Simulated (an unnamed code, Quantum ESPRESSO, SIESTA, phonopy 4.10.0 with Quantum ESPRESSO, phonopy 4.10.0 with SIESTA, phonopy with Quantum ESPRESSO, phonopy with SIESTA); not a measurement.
**Zr (Zirconium): converging finite-displacement phonons**

Wanted: convergence of finite-displacement phonons of Zr (Zirconium).

Main program and level: Quantum ESPRESSO 7.5; DFT PBE, scalar-relativistic, plane waves, JTH PAW pseudopotentials (first level).

## (1) The structure

Symmetry: P6_3/mmc, No. 194, hexagonal system. Conventional cell: a = 3.232 Å, b = 3.232 Å, c = 5.147 Å, α = 90.00°, β = 90.00°, γ = 120.00°. Zr has 12 Zr at 3.18 to 3.23 Å nearest.

As a file:

```cif
data_structure
_symmetry_space_group_name_H-M 'P 1'
_symmetry_Int_Tables_number 1
_cell_length_a 3.2320
_cell_length_b 3.2320
_cell_length_c 5.1470
_cell_angle_alpha 90.000
_cell_angle_beta 90.000
_cell_angle_gamma 120.000
_cell_volume 46.56
loop_
_atom_site_label
_atom_site_type_symbol
_atom_site_fract_x
_atom_site_fract_y
_atom_site_fract_z
_atom_site_occupancy
Zr1 Zr 0.33333 0.66667 0.25000 1
Zr2 Zr 0.66667 0.33333 0.75000 1
```

## (2) A probe with smearing

A cheap run with smearing and empty bands tells whether the crystal has a gap, which sets the smearing width and the k meshes later on.

This step: DFT PBE, scalar-relativistic, plane waves, PAW; PAW set soft_1 (unnamed code).

input.yaml reads:

```yaml
crystal:
  lattice:
    - [3.232, 0.0, 0.0]
    - [-1.616, 2.79899411, 0.0]
    - [0.0, 0.0, 5.147]
  atoms:
    - { symbol: Zr, position: [0.33333333, 0.66666667, 0.25] }
    - { symbol: Zr, position: [0.66666667, 0.33333333, 0.75] }
kpoints:
  mp_grid: { grid: [6, 6, 4] }
hamiltonian:
  xc: pbe
  pseudopotentials: { kind: paw, paw: { folder: soft_1 } }
scf:
  occupations: { method: gaussian, width: 0.1 }
output:
  forces: true
  stress: true
  eigenvalues: true
```

On the command line:

```console
$ dft run input.yaml --threads 4 --pin off --max-ram 9216MiB --backend cpu --events-out ev --progress --plain --runs-dir out
```

Numbers of over 12 decimals in the logs are rounded to 6 here.

Output:

```text
Engine: dft, aarch64-unknown-linux-gnu
Pseudopotentials: kind: paw
Pseudopotential: Zr, paw, valence charge 12, recommended cutoff 420 eV (normal), soft_1/Zr.paw
Functional definition: PBE
  parameter kappa = 0.804
  parameter beta = 0.066725
  exchange = pbe_x(kappa = kappa, mu = beta*pi^2/3)
  correlation = pbe_c(beta = beta)
Crystal: 2 atoms, lattice volume = 46.562 Å³
Basis set: ecut = 420 eV, 929 PW (Γ), exchange–correlation on 48×48×72 points (8 copies of the dense FFT grid, shifted against one another)
Bands: 16, of which v1, the nominal top of the filled ones, is band 12 counted from 1 (11 counted from 0)
Symmetry: 24 space group operations
Space group: P63/mmc (ITA 194), of the structure as read, at distance tolerance 3.6e-5 Å
k-points: 21 of 144
Non-local potential: Zr, projectors of the file, l = 0: 3, l = 1: 2, l = 2: 2, l = 3: 1
[...]
E_aug_tail   = -0.000050  (compensation charges beyond the density's cutoff)
  E_ewald      = -2097.145898
  E_smearing   = -0.012478  (= −TS)
  E_closure    = 0.000000  (closes the sum)
  Σ components = -8367.718070   (vs F -8367.718070, Δ=0.00e0)
--- Forces (eV/Å), atoms counted from 1 ---
  atom   1  Zr     0.00000000    -0.00000000    -0.00000000
  atom   2  Zr    -0.00000000     0.00000000     0.00000000
  max |Σ_I F_I| component: 9.25e-18 eV/Å
--- Stress (GPa, compression-positive) ---
        0.004902       0.000000      -0.000000
        0.000000       0.004902      -0.000000
       -0.000000      -0.000000       0.815330
  P = ⅓ Tr σ = 0.2750 GPa (2.750 kbar)
--- Band table (eV; the first three rows and the last of 21) ---
  k-point 0: bands = [... 8 lower, 8.3283, 10.9485, 14.8431, 14.8431, 14.9885, 15.1489, 15.5369, 15.5369]
  k-point 1: bands = [... 8 lower, 8.8349, 10.8604, 14.3952, 14.6142, 14.6706, 14.6706, 15.2017, 15.2017]
  k-point 2: bands = [... 8 lower, 10.0371, 10.0371, 14.0183, 14.0183, 14.7466, 14.7466, 14.7466, 14.7466]
  k-point 20: bands = [... 8 lower, 12.5365, 12.5365, 12.7069, 12.7069, 13.9460, 13.9460, 16.0205, 16.0205]
[key lines of the parts left out:]
SCF converged after 6 iterations
Free energy (F): -8367.718070 eV
Fermi energy:    14.029992 eV
```

Run time: 1.7 s. Hardware: 4 threads of Arm Neoverse V2, shared host; peak memory 0.26 GiB.

Numbers from this step:

```yaml
pressure: 0.2750 GPa
volume_per_atom: 23.28 Å³
gap_on_the_k_mesh: 0 eV
```

No gap opens on this mesh, so smearing is kept; the start stands at 0.28 GPa.

## (3) The level's own cell, Quantum ESPRESSO PBE

A level has its own equilibrium cell, which is sought here; levels that aren't relaxed below take the first one's cell. Plane waves with JTH PAW potentials: the basis doesn't move with the atoms and converges with the cutoff.

This step: DFT PBE, scalar-relativistic, plane waves, JTH PAW pseudopotentials (Quantum ESPRESSO 7.5).

relax.py reads:

```python
import os
import numpy as np
from ase.io import read, write
from ase.calculators.espresso import Espresso, EspressoProfile
from ase.constraints import FixSymmetry
from ase.optimize import BFGS
from ase.filters import FrechetCellFilter

def calculator(label):
    return Espresso(profile=EspressoProfile(command='mpirun -n 4 pw.x -nk 4', pseudo_dir=os.path.abspath('pseudo')), directory=label,
                    pseudopotentials={'Zr': 'Zr.upf'}, kpts=(15, 15, 8),
                    input_data=dict(ecutwfc=54.0, ecutrho=270.0, occupations='smearing', smearing='fd', degauss=0.00735, conv_thr=1e-10,
                                    mixing_beta=0.7, electron_maxstep=200, tprnfor=True, tstress=True))

atoms = read('POSCAR')
atoms.set_constraint(FixSymmetry(atoms, symprec=1e-3))
atoms.calc = calculator('relax')
opt = BFGS(FrechetCellFilter(atoms), trajectory='relax.traj')
if not opt.run(fmax=0.002, steps=80):
    raise RuntimeError('relaxation not converged')
print('cell', atoms.cell.cellpar().round(4), 'volume per atom', round(atoms.get_volume() / len(atoms), 4))
```

POSCAR reads:

```
Zr
 1.0000000000000000
     3.2320000000000002    0.0000000000000000    0.0000000000000000
    -1.6160000000000001    2.7989941100000002    0.0000000000000000
     0.0000000000000000    0.0000000000000000    5.1470000000000002
 Zr 
   2
Direct
  0.3333333300000000  0.6666666700000001  0.2500000000000000
  0.6666666700000001  0.3333333300000000  0.7500000000000000
```

On the command line:

```console
$ python relax.py
```

Output:

```text
[clock times left out]
Step          Energy          fmax
BFGS:    0    -8359.753495        0.134302
BFGS:    1    -8359.753776        0.105478
BFGS:    2    -8359.754183        0.028105
BFGS:    3    -8359.754211        0.026902
BFGS:    4    -8359.754295        0.006253
BFGS:    5    -8359.754296        0.001740
cell [  3.2301   3.2301   5.1784  90.      90.     120.    ] volume per atom 23.396
```

The steps of the relaxation:

| step | energy less that of the first step (eV) | volume (Å³) |
| --- | --- | --- |
| 1 | 0.0000 | 46.56 |
| 2 | -0.0003 | 46.63 |
| 3 | -0.0007 | 46.84 |
| 4 | -0.0007 | 46.84 |
| 5 | -0.0008 | 46.81 |
| 6 | -0.0008 | 46.79 |

| conventional cell, symmetrised | before | after | change |
| --- | --- | --- | --- |
| a (Å) | 3.232 | 3.230 | -0.1 % |
| b (Å) | 3.232 | 3.230 | -0.1 % |
| c (Å) | 5.147 | 5.178 | +0.6 % |
| volume (Å³/atom) | 23.28 | 23.40 | +0.5 % |

The relaxed structure:

```
CELL_PARAMETERS angstrom
3.23013 0.00000 0.00000
-1.61507 2.79738 0.00000
0.00000 0.00000 5.17845
ATOMIC_POSITIONS crystal
Zr 0.33333 0.66667 0.25000
Zr 0.66667 0.33333 0.75000
```

Numbers from this step:

```
volume per atom : 23.40 Å³
```

The cutoff is raised for this step, since the stress converges more slowly than the forces and a low one would shrink the cell.

## (4) Forces on displaced atoms, Quantum ESPRESSO PBE (own cell)

At the zone centre all cells move alike, so single atoms of the unit cell are moved, by 0.02 Å along the few directions that symmetry leaves unlike. A plane-wave run of another program serves as the yardstick of the series.

forces.py reads:

```python
import os
import numpy as np
from ase.io import read, write
from ase.calculators.espresso import Espresso, EspressoProfile
from glob import glob

def calculator(label):
    return Espresso(profile=EspressoProfile(command='mpirun -n 4 pw.x -nk 4', pseudo_dir=os.path.abspath('pseudo')), directory=label,
                    pseudopotentials={'Zr': 'Zr.upf'}, kpts=(15, 15, 8),
                    input_data=dict(ecutwfc=40.0, ecutrho=200.0, occupations='smearing', smearing='fd', degauss=0.00735, conv_thr=1e-10,
                                    mixing_beta=0.7, electron_maxstep=200, tprnfor=True, tstress=False))

forces = []
for name in sorted(glob('POSCAR-*')):
    atoms = read(name, format='vasp')
    atoms.calc = calculator(name.replace('POSCAR', 'disp'))
    forces.append(atoms.get_forces())
    print(name, 'energy', round(atoms.get_potential_energy(), 6), 'eV  largest force', round(float(abs(forces[-1]).max()), 5), 'eV/A', flush=True)
np.save('forces.npy', np.array(forces))
```

POSCAR reads:

```
Zr
 1.0000000000000000
     3.2301327639748676    0.0000000000000000    0.0000000000000000
    -1.6150663819874338    2.7973770311986796    0.0000000000000000
     0.0000000000000000    0.0000000000000000    5.1784470000000002
 Zr 
   2
Direct
  0.3333333333333333  0.6666666666666666  0.2500000000000000
  0.6666666666666666  0.3333333333333333  0.7500000000000000
```

displace.py reads:

```python
import phonopy
from phonopy.interface.calculator import read_crystal_structure, write_supercells_with_displacements

cell, info = read_crystal_structure('POSCAR', interface_mode='vasp')
ph = phonopy.Phonopy(cell, supercell_matrix=[1, 1, 1], primitive_matrix='P')
ph.generate_displacements(distance=0.02)
write_supercells_with_displacements('vasp', ph.supercell, ph.supercells_with_displacements)
ph.save('phonopy_disp.yaml')
print(len(ph.supercells_with_displacements), 'displaced supercells of', len(ph.supercell), 'atoms')
```

On the command line:

```console
$ python displace.py
$ python forces.py
```

Output:

```text
POSCAR-001 energy -8359.733297 eV  largest force 0.06721 eV/A
```

The largest force component is 0.067 eV/Å. The forces are taken at 40 Ry, well under the cutoff of the relaxation, so they carry a larger basis error.

## (5) Force constants by phonopy, Quantum ESPRESSO PBE (own cell)

Forces over shifts give the constants, symmetry fills in the rest, and the drift of the forces is removed so that the acoustic modes vanish at Γ.

phonons.py reads:

```python
import numpy as np
import phonopy

ph = phonopy.load('phonopy_disp.yaml', produce_fc=False, is_nac=False)
f = np.load('forces.npy')
ph.forces = f - f.mean(axis=1, keepdims=True)
ph.produce_force_constants()
ph.symmetrize_force_constants()
ph.run_qpoints([[0, 0, 0]])
print('THz', np.round(ph.qpoints.frequencies[0], 3))
ph.set_irreps([0, 0, 0], degeneracy_tolerance=0.05)
ph.show_irreps()
```

On the command line:

```console
$ python phonons.py
```

Output:

```text
THz [0.    0.    0.    2.112 2.112 4.607]

-------------------------------
  Irreducible representations
-------------------------------
q-point: [0. 0. 0.]
Point group: 6/mmm
Point group at q-point: 6/mmm

Original rotation matrices:

     1         2         3         4         5         6
 --------  --------  --------  --------  --------  --------
  1  0  0  -1  0  0   1 -1  0  -1  1  0   0 -1  0   0  1  0
  0  1  0   0 -1  0   1  0  0  -1  0  0   1 -1  0  -1  1  0
  0  0  1   0  0 -1   0  0  1   0  0 -1   0  0  1   0  0 -1

     7         8         9        10        11        12
 --------  --------  --------  --------  --------  --------
 -1  0  0   1  0  0  -1  1  0   1 -1  0   0  1  0   0 -1  0
  0 -1  0   0  1  0  -1  0  0   1  0  0  -1  1  0   1 -1  0
  0  0  1   0  0 -1   0  0  1   0  0 -1   0  0  1   0  0 -1

    13        14        15        16        17        18
 --------  --------  --------  --------  --------  --------
  0 -1  0   0  1  0  -1  0  0   1  0  0  -1  1  0   1 -1  0
 -1  0  0   1  0  0  -1  1  0   1 -1  0   0  1  0   0 -1  0
  0  0 -1   0  0  1   0  0 -1   0  0  1   0  0 -1   0  0  1

    19        20        21        22        23        24
 --------  --------  --------  --------  --------  --------
  0  1  0   0 -1  0   1  0  0  -1  0  0   1 -1  0  -1  1  0
  1  0  0  -1  0  0   1 -1  0  -1  1  0   0 -1  0   0  1  0
  0  0 -1   0  0  1   0  0 -1   0  0  1   0  0 -1   0  0  1

Transformation matrix:

 1.000  0.000  0.000
 0.000  1.000  0.000
 0.000  0.000  1.000

Rotation matrices after transformation matrix:

     E         i        C6        S3        C3        S6
 --------  --------  --------  --------  --------  --------
  1  0  0  -1  0  0   1 -1  0  -1  1  0   0 -1  0   0  1  0
  0  1  0   0 -1  0   1  0  0  -1  0  0   1 -1  0  -1  1  0
  0  0  1   0  0 -1   0  0  1   0  0 -1   0  0  1   0  0 -1

    C2        sgh       C3        S6        C6        S3
 --------  --------  --------  --------  --------  --------
 -1  0  0   1  0  0  -1  1  0   1 -1  0   0  1  0   0 -1  0
  0 -1  0   0  1  0  -1  0  0   1  0  0  -1  1  0   1 -1  0
  0  0  1   0  0 -1   0  0  1   0  0 -1   0  0  1   0  0 -1

   C2''       sgv       C2'       sgd      C2''       sgv
 --------  --------  --------  --------  --------  --------
  0 -1  0   0  1  0  -1  0  0   1  0  0  -1  1  0   1 -1  0
 -1  0  0   1  0  0  -1  1  0   1 -1  0   0  1  0   0 -1  0
  0  0 -1   0  0  1   0  0 -1   0  0  1   0  0 -1   0  0  1

    C2'       sgd      C2''       sgv       C2'       sgd
 --------  --------  --------  --------  --------  --------
  0  1  0   0 -1  0   1  0  0  -1  0  0   1 -1  0  -1  1  0
  1  0  0  -1  0  0   1 -1  0  -1  1  0   0 -1  0   0  1  0
  0  0 -1   0  0  1   0  0 -1   0  0  1   0  0 -1   0  0  1

Character table:

  1 (  -0.000): Not found. Try adjusting tolerance value in IRREPS.
    ( 3,   0.0) ( 3, 180.0) ( 2,   0.0) ( 2, 180.0) ( 0,   0.0) ( 0,   0.0)
    ( 1, 180.0) ( 1,   0.0) ( 0,   0.0) ( 0,   0.0) ( 2,   0.0) ( 2, 180.0)
    ( 1, 180.0) ( 1,   0.0) ( 1, 180.0) ( 1,   0.0) ( 1, 180.0) ( 1,   0.0)
    ( 1, 180.0) ( 1,   0.0) ( 1, 180.0) ( 1,   0.0) ( 1, 180.0) ( 1,   0.0)

  4 (   2.112): E2g
    ( 2,   0.0) ( 2,   0.0) ( 1, 180.0) ( 1, 180.0) ( 1, 180.0) ( 1, 180.0)
    ( 2,   0.0) ( 2,   0.0) ( 1, 180.0) ( 1, 180.0) ( 1, 180.0) ( 1, 180.0)
    ( 0,   0.0) ( 0,   0.0) ( 0,   0.0) ( 0,   0.0) ( 0,   0.0) ( 0,   0.0)
    ( 0,   0.0) ( 0,   0.0) ( 0,   0.0) ( 0,   0.0) ( 0,   0.0) ( 0,   0.0)

  6 (   4.607): B1g
    ( 1,   0.0) ( 1,   0.0) ( 1, 180.0) ( 1, 180.0) ( 1,   0.0) ( 1,   0.0)
    ( 1, 180.0) ( 1, 180.0) ( 1,   0.0) ( 1,   0.0) ( 1, 180.0) ( 1, 180.0)
    ( 1, 180.0) ( 1, 180.0) ( 1,   0.0) ( 1,   0.0) ( 1, 180.0) ( 1, 180.0)
    ( 1,   0.0) ( 1,   0.0) ( 1, 180.0) ( 1, 180.0) ( 1,   0.0) ( 1,   0.0)
```

Numbers from this step:

* highest optical zone-centre mode (no LO-TO term): 153.7 cm⁻¹
* lowest optical zone-centre mode: 70.43 cm⁻¹

No LO-TO term; unit eigenvectors of the mass-weighted matrix. Modes at Γ:

| mode | frequency (cm⁻¹) |
| --- | --- |
| 1 | 0.0 |
| 2 | 0.0 |
| 3 | 0.0 |
| 4 | 70.4 |
| 5 | 70.4 |
| 6 | 153.7 |

Displacements in mode 4 (70.4 cm⁻¹), the largest set to 1:
```
Zr1  0.00  1.00  0.00
Zr2  0.00 -1.00  0.00
```

Displacements in mode 6 (153.7 cm⁻¹), the largest set to 1:
```
Zr1  0.00  0.00  1.00
Zr2  0.00  0.00 -1.00
```

The lowest optical mode at Γ lies at 70 cm⁻¹.

## (6) Forces on displaced atoms, smearing 0.1 eV

Smearing blurs the Fermi surface: a wide one hides anomalies, a narrow one needs more k-points. Strictly confined atomic orbitals (DZ) keep the basis small; forces then carry an error of the basis and a ripple from the real-space grid.

This step: DFT PBE, numerical atomic orbitals (DZ), PseudoDojo norm-conserving pseudopotentials converted to PSML (SIESTA 5.4.2).

forces.py reads:

```python
import os
import numpy as np
from ase.io import read, write
from ase.units import Rydberg
from ase.calculators.siesta import Siesta
from ase.calculators.siesta.parameters import Species
from glob import glob

def calculator(label):
    return Siesta(label='siesta', directory=label, command='mpirun -n 4 siesta < PREFIX.fdf > PREFIX.out', xc='PBE', basis_set='DZ',
                  energy_shift=0.002 * Rydberg, mesh_cutoff=800 * Rydberg, spin='non-polarized', pseudo_path=os.path.abspath('pseudo'), symlink_pseudos=True,
                  species=[Species(symbol=e, basis_set='DZ', pseudopotential=e + '.psml') for e in ['Zr']],
                  fdf_arguments={'kgrid.MonkhorstPack': ['15 0 0 0.0', '0 15 0 0.0', '0 0 8 0.0'], 'SCF.DM.Tolerance': 1e-6, 'MaxSCFIterations': 200, 'SCF.MustConverge': True,
                                 'ElectronicTemperature': '0.1 eV', 'SCF.Mixer.Weight': 0.2, 'SCF.Mixer.History': 8, 'Diag.ParallelOverK': True,
                                 'Grid.CellSampling': ['0.5 0.5 0.0', '0.5 0.0 0.5', '0.0 0.5 0.5']})

forces = []
for name in sorted(glob('POSCAR-*')):
    atoms = read(name, format='vasp')
    atoms.calc = calculator(name.replace('POSCAR', 'disp'))
    forces.append(atoms.get_forces())
    print(name, 'energy', round(atoms.get_potential_energy(), 6), 'eV  largest force', round(float(abs(forces[-1]).max()), 5), 'eV/A', flush=True)
np.save('forces.npy', np.array(forces))
```

POSCAR is that of step 4.

displace.py is that of step 4.

On the command line:

```console
$ python displace.py
$ python forces.py
```

Output:

```text
POSCAR-001 energy -2754.344352 eV  largest force 0.08975 eV/A
```

The largest force component is 0.090 eV/Å.

## (7) Force constants by phonopy, smearing 0.1 eV

phonons.py is that of step 5.

On the command line:

```console
$ python phonons.py
```

Output:

```text
THz [-0.     0.     0.     2.051  2.051  5.323]

-------------------------------
  Irreducible representations
-------------------------------
q-point: [0. 0. 0.]
Point group: 6/mmm
Point group at q-point: 6/mmm

Original rotation matrices:

     1         2         3         4         5         6
 --------  --------  --------  --------  --------  --------
  1  0  0  -1  0  0   1 -1  0  -1  1  0   0 -1  0   0  1  0
  0  1  0   0 -1  0   1  0  0  -1  0  0   1 -1  0  -1  1  0
  0  0  1   0  0 -1   0  0  1   0  0 -1   0  0  1   0  0 -1

     7         8         9        10        11        12
 --------  --------  --------  --------  --------  --------
[...]
13        14        15        16        17        18
 --------  --------  --------  --------  --------  --------
[...]
19        20        21        22        23        24
[...]
Transformation matrix:

 1.000  0.000  0.000
 0.000  1.000  0.000
 0.000  0.000  1.000

Rotation matrices after transformation matrix:

     E         i        C6        S3        C3        S6
[...]
C2        sgh       C3        S6        C6        S3
[...]
C2''       sgv       C2'       sgd      C2''       sgv
 --------  --------  --------  --------  --------  --------
[...]
C2'       sgd      C2''       sgv       C2'       sgd
 --------  --------  --------  --------  --------  --------
[...]
1  0  0  -1  0  0   1 -1  0  -1  1  0   0 -1  0   0  1  0
  0  0 -1   0  0  1   0  0 -1   0  0  1   0  0 -1   0  0  1

Character table:

  1 (   0.000): Not found. Try adjusting tolerance value in IRREPS.
    ( 3,   0.0) ( 3, 180.0) ( 2,   0.0) ( 2, 180.0) ( 0,   0.0) ( 0,   0.0)
    ( 1, 180.0) ( 1,   0.0) ( 0,   0.0) ( 0,   0.0) ( 2,   0.0) ( 2, 180.0)
    ( 1, 180.0) ( 1,   0.0) ( 1, 180.0) ( 1,   0.0) ( 1, 180.0) ( 1,   0.0)
[...]
4 (   2.051): E2g
[...]
6 (   5.323): B1g
[...]
( 1, 180.0) ( 1, 180.0) ( 1,   0.0) ( 1,   0.0) ( 1, 180.0) ( 1, 180.0)
    ( 1,   0.0) ( 1,   0.0) ( 1, 180.0) ( 1, 180.0) ( 1,   0.0) ( 1,   0.0)
```

The highest optical mode goes from 154 cm⁻¹ in the first run to 178 cm⁻¹ in the same cell.

## (8) The two compared: Quantum ESPRESSO PBE JTH PAW 40 (own cell) and SIESTA PBE DZ, width 0.1 eV

Modes are matched by rank at each shared wavevector, so modes of unlike symmetry can be paired where their order differs.

Numbers from this step:

```
root-mean-square difference : 13.89 cm⁻¹
largest difference          : 23.9 cm⁻¹
```

Mode numbers are those of the first run; the acoustic modes at Γ are left out. Frequencies side by side, by row:

| q (reciprocal lattice) | mode | Quantum ESPRESSO PBE JTH PAW 40 (own cell) (cm⁻¹) | SIESTA PBE DZ, width 0.1 eV (cm⁻¹) |
| --- | --- | --- | --- |
| 0 0 0 | 4 | 70.43 | 68.43 |
| 0 0 0 | 5 | 70.43 | 68.43 |
| 0 0 0 | 6 | 153.7 | 177.6 |

The largest difference on the solved modes is 23.9 cm⁻¹, 16 % of the first level's highest frequency, between 154 and 178 cm⁻¹ as paired by rank.

## (9) Forces on displaced atoms, smearing 0.02 eV

forces.py: that of step 6 with these lines changed.

```diff
@@ -13,3 +13,3 @@
                   fdf_arguments={'kgrid.MonkhorstPack': ['15 0 0 0.0', '0 15 0 0.0', '0 0 8 0.0'], 'SCF.DM.Tolerance': 1e-6, 'MaxSCFIterations': 200, 'SCF.MustConverge': True,
-                                 'ElectronicTemperature': '0.1 eV', 'SCF.Mixer.Weight': 0.2, 'SCF.Mixer.History': 8, 'Diag.ParallelOverK': True,
+                                 'ElectronicTemperature': '0.02 eV', 'SCF.Mixer.Weight': 0.2, 'SCF.Mixer.History': 8, 'Diag.ParallelOverK': True,
                                  'Grid.CellSampling': ['0.5 0.5 0.0', '0.5 0.0 0.5', '0.0 0.5 0.5']})
```

POSCAR is that of step 6.

displace.py is that of step 6.

On the command line:

```console
$ python displace.py
$ python forces.py
```

Output:

```text
POSCAR-001 energy -2754.379248 eV  largest force 0.09289 eV/A
```

The largest force component is 0.093 eV/Å.

(Part 1 of 2 ends here.)

[Host names and launcher messages were left out of these logs when they were recorded.]

[Logs are printed without paths, hosts, clocks, repeated set-up lines and the standing remarks that a program may print on its own settings, such as how far it seeks lower states.]

[Hosts, paths, dates, database ids (printed as entryN), source tags and the programs' standing remarks are cut or masked in the printed files.]
